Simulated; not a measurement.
# AlN (F-43m): Te_N, q = +1, part 2 of 2

One charge state (+1) of a substitutional impurity in AlN (F-43m), run in a cell of 54 host atoms with 1 N taken out and 1 Te put in.

Plane-wave PAW DFT, r2SCAN; relaxation and single points of a defect supercell at fixed charge in a uniform background.

So far: The starting structure; Relaxation, r2SCAN.

**3. Levels and charges at this geometry**

Level of this step: plane-wave PAW DFT, r2SCAN; single point of a charged defect supercell on the structure relaxed with r2SCAN; PAW set soft_1.

Defect states can disperse in a cell of this size, so the energy is taken again at a 2×2×2 shifted mesh, on the relaxed structure. This run also reports how far each state near the gap is spread.

The sampling is now a 2×2×2 shifted mesh.

qp1.point/input.yaml

```yaml
crystal:
  checkpoint: "../qp1.relax.run"
  host: checkpoint
total_charge: 1
basis:
  ecutwfc: 500
  xc_grid: 2
hamiltonian:
  xc: r2scan
  pseudopotentials: { kind: paw, paw: { folder: soft_1 } }
kpoints:
  mp_grid: { grid: [2, 2, 2], shift: [0.5, 0.5, 0.5] }
scf:
  occupations: { method: fermi_dirac, width: 0.01 }
  max_iter: 100
output:
  forces: true
  eigenvalues: true
  charged_corrections:
    epsilon: 4.64
    static_epsilon: 8.51
    defect_position: [0.416667, 0.416667, 0.416667]
  eigenstates: { localisation: true }
  populations: true
  band_densities: [{ bands: [v1, v1] }, { bands: [c1, c1] }]
  write_density: true
  write_potential: true
  volumetric_format: npy
checkpoint:
  read: "../qp1.relax.run"
  write: "../qp1.point.run"
  compress: false
  write_wavefunctions: false
  write_every: 100000
```

Run with:

```bash
$ dft run input.yaml --threads 4 --pin off --max-ram 7536MiB --backend cpu --events-out ev --progress --plain --runs-dir out
```

Numbers of over 12 decimals in the logs are rounded to 6 here.

The program printed:

```text
[...]
Warning: at least one further symmetry operation maps every atom of the structure, as the run holds it, onto an atom to within 2.25e-5 (fractional), and is not used: no operation is sought that the atoms, as the run holds them, miss by more than 2.00e-5, [...]
crystal.checkpoint: the structure is that of <dir>, a `relax` run, at its step 8: its result, under r2scan at a charge of 1 e; 54 atoms read, 0 with a starting moment; crystal.structure_sha256 for this input is
[...]
Crystal: 54 atoms, lattice volume = 563.102 Å³
Basis set: ecut = 500 eV, 14331 PW (Γ), exchange–correlation on 144×144×144 points (8 copies of the dense FFT grid, shifted against one another)
Bands: 167, of which v1, the nominal top of the filled ones, is band 113 counted from 1 (112 counted from 0)
Symmetry: 1 space group operations
[...]
k-points: 4 of 8 (time reversal used)
[...]
SCF iter   7: F=-31679.009786 eV  HF=-31679.009786 eV  |F-HF|=5.82e-10  |Δ(HF+E_count)|=   5.02e-8  Δρ=1.45e-6  dr2=1.03e-8  dr2_τ=1.10e-9  ethr=4.42e-11  ⟨swp⟩=22.5  Hψ=6207  notcnv=0
SCF 1 converged in 7 iterations: F = -31679.009786 eV  dr2 = 1.03e-8
[...]
SCF converged after 7 iterations
Free energy (F): -31679.009786 eV
[...]
Internal energy: -31679.009786 eV  (E = F + TS)
E sigma→0 (E₀):  -31679.009786 eV
Fermi energy:    9.688345 eV
[...]
--- Forces (eV/Å), atoms counted from 1 ---
  atom   1  Al     0.03720526     0.03665441     0.03732925
  atom   2  N     -0.02626907    -0.02729296    -0.02581441
  [... 7 atoms left out ...]
  atom  10  N      0.00970457    -0.04827317    -0.04890818
  [... 11 atoms left out ...]
  atom  22  N     -0.04819535     0.01101563    -0.04827567
  [... 1 atom left out ...]
  atom  24  N     -0.11653547    -0.05097890    -0.02848452
  [... 1 atom left out ...]
  atom  26  N     -0.04854082    -0.04962554     0.01050868
  atom  27  Al     0.00665978     0.00727231     0.00620293
  atom  28  Te    -0.00360462    -0.00415899    -0.00596108
  atom  29  Al     0.08202310     0.08194075     0.00380538
  [... 3 atoms left out ...]
  atom  33  Al     0.08195993     0.00364556     0.08270351
  [... 6 atoms left out ...]
  atom  40  N     -0.02829837    -0.05085372    -0.11734637
  [... 4 atoms left out ...]
  atom  45  Al     0.00387118     0.08312895     0.08461811
  [... 9 atoms left out ...]
  max |Σ_I F_I| component: 3.95e-3 eV/Å
--- Charged-cell corrections in eV (Makov–Payne, q = +1.000 e, ε = 4.640 of the electrons, 8.510 with the ions) ---
[...]
E_corr1          = +0.542727  (monopole, q²α_M/2εL)
  F Makov-Payne    = n/a  (the rows are of the electrons' constant alone; dft place-levels tells what screens the charge)
[...]
--- Band table (eV) ---
[...]
[... further k-points left out ...]
--- Löwdin populations: 54 sites ---
  site symbol       q [e]
     0     Al      1.8760
     1      N      6.0233
  [... 7 atoms left out ...]
     9      N      6.0514
  [... 11 atoms left out ...]
    21      N      6.0513
  [... 1 atom left out ...]
    23      N      6.0519
  [... 1 atom left out ...]
    25      N      6.0514
    26     Al      2.0575
    27     Te     15.7165
    28     Al      2.0599
  [... 3 atoms left out ...]
    32     Al      2.0599
  [... 6 atoms left out ...]
    39      N      6.0519
  [... 4 atoms left out ...]
    44     Al      2.0599
  [... 9 atoms left out ...]
  spilling = 0.007836 (of n_electrons = 226.000000)
--- Band densities, each state counted as filled ---
  window                                       electrons  max residual (eV)  cut levels
  bands: [v1, v1]                               2.000000             1.5e-9           1
  bands: [c1, c1]                               2.000000             2.3e-4           0
```

It took 52 s on 4 threads of Intel Xeon Platinum 8259CL at 2.50GHz (Skylake/Cascade Lake), shared host; peak memory 2.6 GiB.

Reading the cycles: dr2 is the Hartree energy of the density residual (eV), the measure of convergence; HF is the Harris–Foulkes estimate of the energy, which meets the free energy F at convergence.

Under r2SCAN at a 2×2×2 shifted mesh the largest force component on this structure is 0.12 eV/Å, so it isn't at rest in these settings.

From eigenstates.tsv, first k-point; energies on the run's zero. The participation number counts the atoms that a state is spread over, of 54; bands count from 0.

| spin | band | energy (eV) | occupation | participation | largest share on | share |
| --- | --- | --- | --- | --- | --- | --- |
| both | 107 | 6.877 | 2.00 | 30.1 | N42 | 0.07 |
| both | 108 | 7.099 | 2.00 | 21.8 | N36 | 0.09 |
| both | 109 | 7.100 | 2.00 | 21.8 | N48 | 0.10 |
| both | 110 | 7.733 | 2.00 | 7.6 | Te28 | 0.30 |
| both | 111 | 8.084 | 2.00 | 7.4 | Te28 | 0.29 |
| both | 112 | 8.084 | 2.00 | 7.4 | Te28 | 0.29 |
| both | 113 | 11.693 | 0.00 | 35.4 | Al27 | 0.07 |
| both | 114 | 11.998 | 0.00 | 35.8 | Al33 | 0.07 |
| both | 115 | 11.998 | 0.00 | 35.8 | Al45 | 0.07 |
| both | 116 | 12.346 | 0.00 | 30.6 | Al27 | 0.10 |
| both | 117 | 12.903 | 0.00 | 42.8 | Al45 | 0.05 |

Under r2SCAN at the first k-point of a 2×2×2 shifted mesh, the highest filled state is spread over 7 of 54 atoms, and the lowest empty one, 3.61 eV above it, is spread over 35 of 54 atoms.

Löwdin populations of the atoms near the centre, and their excess over far atoms of the same element, which can also hold differences between inequivalent host sites (the log counts sites from 0):

| atom | distance from the centre (Å) | electrons | excess |
| --- | --- | --- | --- |
| Te28 | 0.01 | 15.716 | - |
| Al29 | 2.33 | 2.060 | 0.173 |
| Al45 | 2.33 | 2.060 | 0.173 |
| Al33 | 2.34 | 2.060 | 0.173 |
| Al27 | 2.34 | 2.057 | 0.170 |
| N22 | 3.15 | 6.051 | 0.015 |
| N24 | 3.15 | 6.052 | 0.016 |
| N40 | 3.15 | 6.052 | 0.016 |

Smooth density of the highest filled band in the ac plane at fractional y = 0.417, through the centre, with atoms of N and Te within 0.45 Å of it.

Values in Å⁻³, 13 rows by 16 columns, each cell a mean:
```
0.00 0.00 0.00 0.00 0.00 0.00 0.00 0.00 0.00 0.00 0.00 0.00 0.01 0.02 0.01 0.00
0.03 0.01 0.00 0.00 0.00 0.01 0.01 0.00 0.00 0.00 0.00 0.00 0.00 0.00 0.00 0.02
0.11 0.05 0.01 0.00 0.00 0.00 0.03 0.01 0.00 0.00 0.00 0.00 0.00 0.00 0.00 0.02
0.01 0.09 0.09 0.01 0.00 0.00 0.03 0.02 0.00 0.00 0.00 0.00 0.00 0.00 0.00 0.00
0.00 0.01 0.02 0.01 0.01 0.01 0.01 0.01 0.00 0.00 0.00 0.00 0.00 0.00 0.00 0.00
0.00 0.00 0.00 0.01 0.04 0.07 0.04 0.01 0.00 0.00 0.00 0.00 0.00 0.00 0.00 0.00
0.01 0.00 0.00 0.01 0.04 0.07 0.05 0.01 0.01 0.00 0.01 0.01 0.00 0.00 0.00 0.00
0.02 0.02 0.02 0.00 0.01 0.02 0.07 0.06 0.03 0.02 0.00 0.04 0.03 0.02 0.00 0.00
0.00 0.00 0.01 0.00 0.00 0.01 0.01 0.05 0.08 0.05 0.01 0.00 0.00 0.01 0.01 0.00
0.00 0.00 0.00 0.00 0.00 0.00 0.01 0.02 0.04 0.03 0.01 0.00 0.00 0.00 0.00 0.00
0.00 0.00 0.00 0.00 0.00 0.01 0.01 0.00 0.00 0.00 0.01 0.04 0.01 0.00 0.00 0.00
0.00 0.00 0.00 0.00 0.00 0.00 0.02 0.01 0.00 0.00 0.02 0.12 0.05 0.01 0.00 0.00
0.00 0.00 0.00 0.00 0.00 0.00 0.02 0.02 0.00 0.00 0.00 0.01 0.08 0.08 0.02 0.00
```
Columns run along a (9.3 Å), rows up along c (9.3 Å). Atoms in or near the plane, at fractional coordinates: N at (0.08, 0.08), N at (0.08, 0.42), N at (0.08, 0.76), N at (0.42, 0.08), Te at (0.42, 0.42), N at (0.42, 0.76), N at (0.76, 0.08), N at (0.76, 0.42), N at (0.75, 0.75).

Smooth density of the lowest empty band in the ac plane at fractional y = 0.417, through the centre, with atoms of N and Te within 0.45 Å of it.

Values in units of 1e-2 Å⁻³, 13 rows by 16 columns, each cell a mean:
```
0.3 0.2 0.1 0.3 0.4 0.2 0.1 0.1 0.1 0.4 0.5 0.3 0.1 0.1 0.1 0.2
0.1 0.1 0.3 0.5 0.3 0.1 0.1 0.0 0.1 0.1 0.2 0.1 0.1 0.1 0.1 0.1
0.3 0.7 0.2 0.3 0.2 0.3 1.0 0.3 0.1 0.1 0.2 0.5 0.7 0.2 0.1 0.1
0.2 0.7 0.8 0.2 0.1 0.3 1.1 0.4 0.2 0.3 0.1 0.5 0.8 0.3 0.1 0.2
0.5 0.2 0.2 0.2 0.2 0.2 0.2 0.1 0.2 0.6 0.5 0.2 0.2 0.1 0.2 0.5
0.4 0.2 0.1 0.1 0.1 0.1 0.1 0.1 0.1 0.3 0.5 0.3 0.1 0.1 0.2 0.3
0.2 0.2 0.1 0.1 0.1 0.1 0.1 0.1 0.1 0.1 0.1 0.2 0.1 0.1 0.1 0.1
0.4 1.3 0.8 0.1 0.1 0.1 0.1 0.1 0.1 0.1 0.2 0.9 1.2 0.4 0.1 0.1
0.2 0.4 0.4 0.2 0.2 0.1 0.1 0.1 0.1 0.1 0.2 0.3 0.4 0.2 0.1 0.2
0.3 0.2 0.3 0.4 0.2 0.2 0.1 0.1 0.1 0.1 0.2 0.2 0.2 0.3 0.3 0.4
0.6 0.4 0.3 0.6 0.3 0.2 0.4 0.1 0.1 0.1 0.2 0.4 0.2 0.4 0.4 0.2
1.1 2.2 0.8 0.2 0.2 0.4 1.5 0.4 0.1 0.2 0.1 0.7 1.0 0.2 0.2 0.2
0.9 1.6 0.9 0.4 0.2 0.2 0.5 0.3 0.2 0.5 0.4 0.2 0.3 0.3 0.1 0.4
```
Columns run along a (9.3 Å), rows up along c (9.3 Å). Atoms in or near the plane, at fractional coordinates: N at (0.08, 0.08), N at (0.08, 0.42), N at (0.08, 0.76), N at (0.42, 0.08), Te at (0.42, 0.42), N at (0.42, 0.76), N at (0.76, 0.08), N at (0.76, 0.42), N at (0.75, 0.75).

Electrostatic potential energy in the ac plane at fractional y = 0.417, through the centre, with atoms of N and Te within 0.45 Å of it. With pseudopotentials it is smooth inside the atoms' cores, unlike the true potential.

Ten even steps from '_' (-40 eV) to '@' (12 eV), each cell a mean:
```
**##@@@@@@@@##******%%@@@@@@%%******##%%@@@@@@##****
**##%%@@@@@@%%##****##@@@@@@@@%%******%%@@@@@@@@##**
##%%%%@@@@@@@@%%%%##%%@@@@@@@@@@%%####%%@@@@@@@@@@%%
##**%%@@@@@@@@@@%%####%%@@@@@@@@@@%%##%%@@@@@@@@@@@@
==..--##@@@@%%@@%%==..--%%@@@@@@@@##--::**@@@@@@@@@@
++____::##%%##%%%%==____--%%@@@@@@##::__..**@@@@@@@@
##==..::**%%****####--..::##%%####%%++..__==%%######
##%%##**%%%%##****%%%%****%%%%******####++**%%##****
**##@@@@@@@@%%######@@@@@@@@%%******##%%@@@@@@##****
**##%%@@@@@@@@%%%%%%@@@@@@@@@@%%******%%@@@@@@@@##**
##%%@@@@@@@@@@%%######%%@@@@@@@@%%####%%@@@@@@@@@@%%
####%%@@@@@@@@##==--==++%%@@@@@@@@%%####@@@@@@@@@@@@
==::==%%@@@@@@##--++##++==##@@@@@@%%--::++@@@@@@@@@@
++____--%%@@@@%%==++@@@@++++%%@@@@%%--____++@@@@@@@@
##--__::##@@%%%%##==##@@##--##%%%%%%**::__--########
####++++##%%####%%**======--**%%########++**%%##****
**##%%@@@@%%****##%%##**++++##%%##****##%%@@@@##****
**##%%@@@@%%##****##@@@@%%%%@@@@%%##**##%%@@@@%%##**
##%%%%@@@@@@%%####%%@@@@@@@@@@@@@@%%####%%@@@@@@@@%%
%%##%%@@@@@@@@@@%%%%%%@@@@@@@@@@@@@@%%%%%%@@@@@@@@@@
++::--##@@@@@@@@%%==--**@@@@@@@@@@%%==--**@@@@@@@@@@
**____::##@@%%@@%%==____++@@@@@@@@%%--____**@@@@@@@@
%%==__..++%%######**..__::##%%####%%**..__--########
##%%**++##%%******####====####******##**==++%%##****
```
Columns run along a (9.3 Å; values clipped at the 3rd and 97th percentile), rows up along c (9.3 Å). Atoms in or near the plane, at fractional coordinates: N at (0.08, 0.08), N at (0.08, 0.42), N at (0.08, 0.76), N at (0.42, 0.08), Te at (0.42, 0.42), N at (0.42, 0.76), N at (0.76, 0.08), N at (0.76, 0.42), N at (0.75, 0.75).

From the caveats of place-levels on the r2SCAN run of this state at a 2×2×2 shifted mesh, each cut to its opening words:

- charge +1: it parts from the run at its places by a charge that spreads by about 2.1 Å along one vector (1.3 Å or more is wide), by its potential at epsilon 4.64, taken [...]
- charge +1: its alignment with the host at atomic sites is doubtful: the mean over the far sites moves by +0.0799 eV from their farther parts to their nearer, more than [...]

**4. Outcome**

| Item | Value |
| --- | --- |
| charge | +1 |
| total moment | none, the run has no spin polarisation |
| energy gained in the first finished relaxation of this state as set up | 17.81 eV, from the randomly displaced start |
| largest displacement from the ideal sites | 0.45 Å |
| neighbours of Te28 | Al 2.33, Al 2.33, Al 2.33, Al 2.33, N 3.15, N 3.15, N 3.15, N 3.16, N 3.16, N 3.16, N 3.16, N 3.16, N 3.16, N 3.16 Å |
| move of Te28 off its site | 0.01 Å |
| highest filled state at the first k-point | spread over 7 of 54 atoms |
| lowest empty state at the first k-point | 3.61 eV above it, spread over 35 of 54 atoms |

**Reading.** At charge +1 the cell relaxes by 17.81 eV from its start (a figure that depends in part on that start) in its first finished relaxation; after the last one (r2SCAN) atoms stand up to 0.45 Å from the ideal sites; at the first k-point the highest filled state is spread over 7 of 54 atoms and the lowest empty one lies 3.61 eV above it. place-levels (r2SCAN) holds charge +1 at 0 μB, and puts (+1/0) at 3.55 eV above the valence top, with a gap of 3.92 eV. The energy fell by 17.815 eV from the randomly displaced start; against the sites as typed, Al27 ends farthest off, by 0.45 Å, once the mean shift is taken out. Against a neutral run at the same places, place-levels reads the difference in charge as wide (2.11 Å where it is widest against the cell, wide from 1.31 Å); the carrier so read can be that of either run. What this leaves open: r2SCAN makes the gap too small and tends to spread out bound carriers; spin–orbit coupling, which can matter with heavy atoms, is left out; force components of up to 0.12 eV/Å remain in a run at the final settings.

[Logs are printed without paths, hosts, clocks, repeated set-up lines and the standing remarks that a program may print on its own settings, such as how far it seeks lower states.]

[Hosts, paths, dates, database ids (printed as entryN), source tags and the programs' standing remarks are cut or masked in the printed files.]

[A defect's name tells the site on which it was built; relaxed atoms can leave that site.]

[For some hosts the program warned that the k-mesh of the response run may be too coarse for force constants and the static dielectric constant; such warnings are not shown here.]
